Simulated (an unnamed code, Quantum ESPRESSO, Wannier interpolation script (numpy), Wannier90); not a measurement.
# PdAu: spin Hall conductivity from Wannier functions, part 2 of 2

How well does PdAu turn a charge current into a spin current?

Quantum ESPRESSO and Wannier90; PBEsol, plane waves, spinors with spin–orbit coupling; Wannier interpolation.

So far. Step 2 (SCF on spinors): The run, held to time reversal, converged; its Fermi energy lies at 19.31 eV on this program's zero.

In doubt: a PseudoDojo file used here is known to give poor structures and forces, which bears on pressures, cells, forces and phonons.

## (7) Check of the interpolation

Level of this step: PBEsol plane-wave DFT on spinors with spin-orbit coupling, PseudoDojo norm-conserving fully relativistic potentials; Wannier interpolation (Wannier90).

Before any sum the model is held against the path.

w.win

```
(the same file with)
geninterp = true
```

Run with:

```console
$ OMP_NUM_THREADS=1 postw90.x w > geninterp.out
```

The log of the run:

```text
[excerpt: banners, tables of k-points and intermediate centres left out]
                                    SYSTEM
                                    ------
                              Lattice Vectors (Ang)
                    a_1     1.426226   0.823432   4.611864
                    a_2    -1.426226   0.823432   4.611864
                    a_3     0.000000  -1.646864   4.611864
                   Unit Cell Volume:      32.49706  (Ang^3)
                        Reciprocal-Space Vectors (Ang^-1)
                    b_1     2.202731   1.271747   0.454132
                    b_2    -2.202731   1.271747   0.454132
                    b_3     0.000000  -2.543494   0.454132
 *----------------------------------------------------------------------------*
 |   Site       Fractional Coordinate          Cartesian Coordinate (Ang)     |
 +----------------------------------------------------------------------------+
 | pd   1   0.50000   0.50000   0.50000   |    0.00000   0.00000   6.91780    |
 | au   1   0.00000   0.00000   0.00000   |    0.00000   0.00000   0.00000    |
 *----------------------------------------------------------------------------*
 *-------------------------------- POSTW90 -----------------------------------*
 |  Number of Wannier Functions               :                36             |
 |  Number of electrons per state             :                 1             |
 |  Scissor shift applied to conduction bands :             0.000             |
 |  Number of valence bands                   :       not defined             |
 |  Fermi energy (eV)                         :             0.000             |
 |  Output verbosity (1=low, 5=high)          :                 1             |
 |  Timing Level (1=low, 5=high)              :                 1             |
[... cut ...]
 *----------------------------------------------------------------------------*
 *----------------------------------------------------------------------------*
 *------------------------Generic Band Interpolation--------------------------*
 |  Compute Properties at given k-points      :                 T             |
 |  Calculate band gradients                  :                 F             |
 |  Write data into a single file             :                 T             |
 *----------------------------------------------------------------------------*
 *---------------------------------- K-MESH ----------------------------------*
 +----------------------------------------------------------------------------+
 |                    Distance to Nearest-Neighbour Shells                    |
 |                    ------------------------------------                    |
 |          Shell             Distance (Ang^-1)          Multiplicity         |
 |          -----             -----------------          ------------         |
 +----------------------------------------------------------------------------+
 | The b-vectors are chosen automatically                                     |
 | The following shells are used:                       1,  2                 |
 +----------------------------------------------------------------------------+
 |                        Shell   # Nearest-Neighbours                        |
 |                        -----   --------------------                        |
 |                          1               2                                 |
 |                          2               6                                 |
 +----------------------------------------------------------------------------+
 | Completeness relation is fully satisfied [Eq. (B1), PRB 56, 12847 (1997)]  |
 +----------------------------------------------------------------------------+
 |                  b_k Vectors (Ang^-1) and Weights (Ang^2)                  |
 |                  ----------------------------------------                  |
 |            No.         b_k(x)      b_k(y)      b_k(z)        w_b           |
 |            ---        --------------------------------     --------        |
 +----------------------------------------------------------------------------+
 |                           b_k Directions (Ang^-1)                          |
 |                           -----------------------                          |
 |            No.           x           y           z                         |
 |            ---        --------------------------------                     |
 +----------------------------------------------------------------------------+
 Reading restart information from file w.chk :
 written on   at 01:20:18 ... done
 *---------------------------------------------------------------------------*
 |                      Generic Band Interpolation routines                  |
 *---------------------------------------------------------------------------*
 |                                All done.                                  |
 *---------------------------------------------------------------------------*
 *===========================================================================*
 *===========================================================================*
 All done: postw90 exiting
```

Wannier model against the run's bands. The electronic bands at the labelled points (eV, zero at the Fermi level; # counts the bands kept):

```csv
point,#17,#18,#19,#20,#21,#22,#23,#24
Γ,-1.57,-1.57,-0.53,-0.53,-0.26,-0.26,0.14,0.14
halfway,-1.78,-1.78,-1.66,-1.66,-0.76,-0.76,-0.54,-0.54
T,-2.07,-2.07,-2.03,-2.03,-1.06,-1.06,-0.85,-0.85
halfway,-1.47,-1.47,-0.79,-0.79,-0.07,-0.07,0.15,0.15
H2,-0.98,-0.98,-0.43,-0.43,4.17,4.17,5.22,5.22
halfway,-1.02,-1.02,-0.50,-0.50,3.99,3.99,5.18,5.18
H0,-0.98,-0.98,-0.43,-0.43,4.17,4.17,5.22,5.22
halfway,-0.95,-0.95,-0.63,-0.63,2.79,2.79,3.67,3.67
L,-1.33,-1.33,0.04,0.04,2.15,2.15,2.50,2.50
halfway,-1.67,-1.67,-0.97,-0.97,-0.77,-0.77,3.81,3.81
Γ,-1.57,-1.57,-0.53,-0.53,-0.26,-0.26,0.14,0.14
```

The same for DFT:

| point | #17 | #18 | #19 | #20 | #21 | #22 | #23 | #24 |
| --- | --- | --- | --- | --- | --- | --- | --- | --- |
| Γ | -1.57 | -1.57 | -0.53 | -0.53 | -0.26 | -0.26 | 0.14 | 0.14 |
| T | -2.07 | -2.07 | -2.03 | -2.03 | -1.06 | -1.06 | -0.85 | -0.85 |
| H2 | -0.97 | -0.97 | -0.43 | -0.43 | 4.10 | 4.10 | 4.82 | 4.82 |
| H0 | -0.97 | -0.97 | -0.43 | -0.43 | 4.10 | 4.10 | 4.82 | 4.82 |
| L | -1.33 | -1.33 | 0.04 | 0.04 | 2.15 | 2.15 | 2.50 | 2.50 |
| Γ | -1.57 | -1.57 | -0.53 | -0.53 | -0.26 | -0.26 | 0.14 | 0.14 |

Read from the output:

```
miss along the path near the Fermi energy, r.m.s.  : 0.0066 eV
miss along the path near the Fermi energy, largest : 0.0652 eV
```

## (8) Interpolation on dense meshes

The spin Berry curvature peaks sharply where spin–orbit coupling splits states near the Fermi energy, so the sum is repeated on finer meshes, and a temperature smooths the occupation step.

A script takes Wannier90's subspace and gauge as they are, with no iterations of its own, and reads the exact spin matrices. Pairs of states closer than 0.02 eV are damped in the spin and orbital sums (the key broadening serves the optics alone). Meshes are rounded to multiples of the Wannier mesh, and the results are averaged over the point group, which imposes its zeros and equalities. 

berry.in

```
seed = w
model = wannier90
reduce_mesh = true
fermi_energy = 19.31203
temperature = 100
threads = 4
electrons = 21
meshes = 24 24 24  48 48 48  72 72 72
outer_window = 10.45 59.98
frozen_window = 10.45 22.31
broadening = 0.1
```

Run with:

```console
$ python berry.py berry.in
```

The log of the run:

```text
Wannier interpolation of Berry-phase quantities

 bands 74, functions 36, k-points 216 (6 6 6), neighbours 8
 states in the outer window: 66 to 72; frozen: 20 to 24
 subspace: Omega_I = 27.5321 A^2 [...]; least singular value of the projections 1.71e-01; [...]; share on the trial orbitals 0.9955
 total spread 47.8566 A^2
   n      centre (A)                     spread (A^2)
   1    0.0000    0.0000    6.9178     2.0040
   2    0.0000    0.0000    6.9178     2.0040
   3    0.0000    0.0000    6.9178     2.1949
   4    0.0000    0.0000    6.9178     2.1949
   5    0.0000    0.0000    6.9178     2.0928
   6    0.0000    0.0000    6.9178     2.0928
[...]
sums are averaged over 24 operations of the point group (12 with time reversal)
 Fermi level of the model for 21 electrons at 100 K: 19.2879 eV (-24 meV from the typed one)
 model ready after 9 s

 anomalous Hall conductivity at the Fermi level (S/cm)
   mesh            T = 0: yz          zx          xy    |  T: yz          zx          xy       seconds   points summed
   24   24   24          0.0         0.0         0.0  |         0.0         0.0         0.0       8.4     13824
   48   48   48          0.0         0.0         0.0  |         0.0         0.0         0.0       8.9     14040
   72   72   72          0.0         0.0         0.0  |         0.0         0.0         0.0      25.2     40824
 mesh 24 24 24: spin Hall z:xy x:yz y:zx    1030.3     760.1     853.8; orbital   -1193.4   -3110.6   -1583.9; Nernst   0.000   0.000   0.000
 mesh 48 48 48: spin Hall z:xy x:yz y:zx    1037.9     758.3     852.4; orbital   -1161.9   -3089.4   -1581.1; Nernst   0.000   0.000   0.000
 mesh 72 72 72: spin Hall z:xy x:yz y:zx    1046.2     765.9     858.8; orbital   -1135.9   -3066.3   -1582.7; Nernst   0.000   0.000   0.000
 largest part removed by the averaging on the shifted mesh 24 24 24 (noise of model and mesh): ahc 0, shc 19, ohc 68

 at the Fermi level, T = 100 K: states below 20.993, density of states 1.288 /eV a cell
[...]
plasma energies xx yy zz (eV):    5.473    5.473    5.098
[...]
spin Hall conductivity ((hbar/e) S/cm); rows current, columns field
   x       -29.2        0.0        0.0
             0.0       29.2      765.9
             0.0     -858.8        0.0
   y         0.0       29.2     -765.9
            29.2        0.0        0.0
           858.8        0.0        0.0
   z         0.0     1046.2        0.0
         -1046.2        0.0        0.0
             0.0        0.0        0.0
 orbital (atom-centred) Hall conductivity ((hbar/e) S/cm); rows current, columns field
   x        79.3        0.0        0.0
             0.0      -79.3    -3066.3
             0.0     1582.7        0.0
   y         0.0      -79.3     3066.3
           -79.3        0.0        0.0
         -1582.7        0.0        0.0
   z         0.0    -1135.9        0.0
          1135.9        0.0        0.0
             0.0        0.0        0.0
[...]
done after 52 s
```

Run time: 52 s. Hardware: 4 threads; peak memory 0.75 GiB.

Counting electrons on the dense mesh moves the Fermi energy by -24 meV from the typed one; the mesh and smearing of the self-consistent run and the miss of the model all enter. All sums of the script use the moved value.

The model follows the run's bands within 1.5 eV of the Fermi energy to 6.6 meV r.m.s. and 65 meV at worst, inside the 50 and 400 meV that were set as limits.

On the meshes from coarse to fine the spin Hall component z:xy at 100 K reads 1030, 1038 and 1046 (hbar/e) S/cm. The last step changes it by under 1 %, so at the Fermi energy the sum has settled for this model.

T = 100 K, mesh [72, 72, 72]. Table of spin Hall conductivity by shift of the Fermi energy, zero at the neutral filling; values in (hbar/e) S/cm:

```csv
shift of the Fermi energy (eV),z:xy,x:yz,y:zx
-1.50,786,476,607
-1.40,852,570,698
-1.30,964,801,984
-1.20,949,851,1093
-1.10,894,946,1259
-1.00,840,1180,1421
-0.90,677,1266,1419
-0.80,490,1415,1472
-0.65,752,1590,1614
-0.55,1041,1668,1693
-0.45,1272,1682,1659
-0.35,1495,1686,1620
-0.25,1534,1464,1474
-0.15,1407,1130,1212
-0.05,1108,892,976
0.00,1046,766,859
0.05,920,689,790
0.15,715,609,747
0.25,549,519,588
0.35,455,462,497
0.45,393,421,445
0.55,351,388,407
0.65,320,363,378
0.80,284,332,344
0.90,263,315,326
1.00,247,302,311
1.10,232,290,299
1.20,220,282,290
1.30,208,274,282
1.40,198,271,278
1.50,190,269,275
```

Lorentzian half width 0.1 eV; sound only where both levels lie in the frozen window. Interband conductivity against photon energy:

| photon energy (eV) | Re xx = Re yy (S/cm) | Re zz (S/cm) |
| --- | --- | --- |
| 0.000 | 1269 | 2533 |
| 0.200 | 2303 | 5305 |
| 0.400 | 3272 | 5595 |
| 0.600 | 3896 | 5572 |
| 0.800 | 4293 | 5122 |
| 1.000 | 4615 | 4725 |
| 1.200 | 4804 | 4414 |
| 1.400 | 5024 | 4284 |
| 1.600 | 5210 | 4251 |
| 1.800 | 5321 | 4194 |
| 2.000 | 4968 | 4082 |
| 2.200 | 4485 | 3928 |
| 2.400 | 4201 | 3873 |
| 2.600 | 4037 | 3820 |
| 2.800 | 3878 | 3747 |
| 3.000 | 3737 | 3734 |
| 3.200 | 3593 | 3640 |
| 3.400 | 3467 | 3540 |
| 3.600 | 3434 | 3482 |
| 3.800 | 3408 | 3400 |
| 4.000 | 3431 | 3329 |
| 4.200 | 3340 | 3235 |
| 4.400 | 3340 | 3181 |
| 4.600 | 3320 | 3131 |
| 4.800 | 3302 | 3057 |
| 5.000 | 3471 | 3131 |
| 5.200 | 3565 | 3217 |
| 5.400 | 3649 | 3285 |
| 5.600 | 3657 | 3342 |
| 5.800 | 3649 | 3321 |
| 6.000 | 3589 | 3335 |

## (9) Spin Hall conductivity by postw90

postw90 gives one component by its own formula, as a check of size and sign.

w.win

```
(the same file with)
berry = true
berry_task = shc
shc_method = qiao
berry_kmesh = 18 18 18
shc_alpha = 2
shc_beta = 3
shc_gamma = 1
kubo_adpt_smr = false
kubo_smr_fixed_en_width = 0.1
fermi_energy_min = 18.3120
fermi_energy_max = 20.3120
fermi_energy_step = 0.1
```

Run with:

```console
$ OMP_NUM_THREADS=1 mpirun -n 4 postw90.x w > shc.out
```

The log of the run:

```text
[excerpt: banners, tables of k-points and intermediate centres left out]
                                    SYSTEM
                                    ------
                              Lattice Vectors (Ang)
                    a_1     1.426226   0.823432   4.611864
                    a_2    -1.426226   0.823432   4.611864
                    a_3     0.000000  -1.646864   4.611864
                   Unit Cell Volume:      32.49706  (Ang^3)
                        Reciprocal-Space Vectors (Ang^-1)
                    b_1     2.202731   1.271747   0.454132
                    b_2    -2.202731   1.271747   0.454132
                    b_3     0.000000  -2.543494   0.454132
 *----------------------------------------------------------------------------*
 |   Site       Fractional Coordinate          Cartesian Coordinate (Ang)     |
 +----------------------------------------------------------------------------+
 | pd   1   0.50000   0.50000   0.50000   |    0.00000   0.00000   6.91780    |
 | au   1   0.00000   0.00000   0.00000   |    0.00000   0.00000   0.00000    |
 *----------------------------------------------------------------------------*
 *-------------------------------- POSTW90 -----------------------------------*
 |  Number of Wannier Functions               :                36             |
 |  Number of electrons per state             :                 1             |
 |  Scissor shift applied to conduction bands :             0.000             |
 |  Number of valence bands                   :       not defined             |
 |  Fermi energy     :      21 steps from   18.312 to   20.312 eV             |
 |  Output verbosity (1=low, 5=high)          :                 1             |
 |  Timing Level (1=low, 5=high)              :                 1             |
[... cut ...]
 +----------------------------------------------------------------------------+
 | Completeness relation is fully satisfied [Eq. (B1), PRB 56, 12847 (1997)]  |
 +----------------------------------------------------------------------------+
 |                  b_k Vectors (Ang^-1) and Weights (Ang^2)                  |
 |                  ----------------------------------------                  |
 |            No.         b_k(x)      b_k(y)      b_k(z)        w_b           |
 |            ---        --------------------------------     --------        |
 +----------------------------------------------------------------------------+
 |                           b_k Directions (Ang^-1)                          |
 |                           -----------------------                          |
 |            No.           x           y           z                         |
 |            ---        --------------------------------                     |
 +----------------------------------------------------------------------------+
 Reading restart information from file w.chk :
 written on   at 01:20:18 ... done
 Reading overlaps from w.mmn in get_AA_R
 Reading spin matrices from w.spn in get_SS_R : Created
 Reading spin matrices from w.spn in get_SHC_R : Created
 Reading overlaps from w.mmn in get_SHC_R
 Properties calculated in module  b e r r y
   * Spin Hall Conductivity
     Qiao's SHC (Phys.Rev.B 98.214402)
     Fermi energy scan
 Calculation started
   k-points       wall      diff
 Interpolation grid: 18 18 18
 Using fixed smearing
       fixed smearing width    0.100 eV
 Output data files related to Spin Hall conductivity:
   * w-shc-fermiscan.dat
 All done: postw90 exiting
```

T = 0 K, mesh [18, 18, 18]. Spin Hall conductivity, x:yz against shift of the Fermi energy, zero at the Fermi energy typed for the model:

| shift of the Fermi energy (eV) | spin Hall conductivity, x:yz ((hbar/e) S/cm) |
| --- | --- |
| -1.000 | 1290 |
| -0.900 | 1031 |
| -0.800 | 1355 |
| -0.700 | 1501 |
| -0.600 | 1726 |
| -0.500 | 1716 |
| -0.400 | 1383 |
| -0.300 | 1223 |
| -0.200 | 1282 |
| -0.100 | 941 |
| 0.000 | 602 |
| 0.100 | 547 |
| 0.200 | 454 |
| 0.300 | 432 |
| 0.400 | 362 |
| 0.500 | 328 |
| 0.600 | 283 |
| 0.700 | 261 |
| 0.800 | 252 |
| 0.900 | 244 |
| 1.000 | 225 |

The scan is centred on the Fermi energy typed for the model. At zero temperature and on this coarse mesh it is a rough check: at zero shift it gives 602, and the dense sum at 100 K gave 766 for this component, at a Fermi energy moved by -24 meV. The two also damp close pairs of states differently (0.1 and 0.02 eV), which matters where spin–orbit splittings are that small.

## (10) By hand

The volume an atom is 16.25 Å³, and its cube root, d = 2.53 Å, serves as a length scale. One conductance quantum over that length gives (e²/h)/d = 3.874×10⁻⁵ S / 2.53×10⁻⁸ cm = 1531 S/cm. The computed 1046 (ħ/e) × S/cm is 0.68 of that. For a sample with a resistivity of 50 μΩ cm (σ = 2×10⁴ S/cm, a value assumed for the example) the spin Hall angle, θ = (2e/ħ) σ_s/σ, would be 2 × 1046/20000 = 10 %; authors who leave out the factor 2 quote half of that.

## (11) What came out

```
spin Hall conductivity z:xy (spin:current,field) at 100 K : 1046 (hbar/e) S/cm
Wannier functions                                         : 36, miss along the path 6.6 meV r.m.s. near the Fermi energy
```

The spin Hall conductivity z:xy is 1046 (hbar/e) S/cm, a sizeable value. Within ±1.0 eV this spin Hall component is largest in size, about 1534, with the Fermi energy shifted by -0.25 eV; away from zero shift the mesh wasn't checked. Along the transition series the intrinsic spin Hall conductivity tends to be negative up to about seven s and d electrons an atom and positive beyond, following the sign of L·S. This crystal has 10, and its sign follows the trend. Only the intrinsic part is computed; wherever there are carriers, scattering adds side-jump and skew parts of either sign. The cell comes from a database of computed structures and need not be a phase that has been made.

[Logs and program files are shortened in this print: banners, set-up blocks, solver, clock and traceback lines can be left out without a mark of their own.]

[Logs are printed without paths, hosts, clocks, repeated set-up lines and the standing remarks that a program may print on its own settings, such as how far it seeks lower states.]

[Hosts, paths, dates, database ids (printed as entryN), source tags and the programs' standing remarks are cut or masked in the printed files.]

[Where a cell is said to come from a database of computed structures, the database is the Materials Project.]

[Lattice constants of own cells that a recipe calls measured were typed without a cited source.]

[This study's Quantum ESPRESSO runs used version 7.5.]
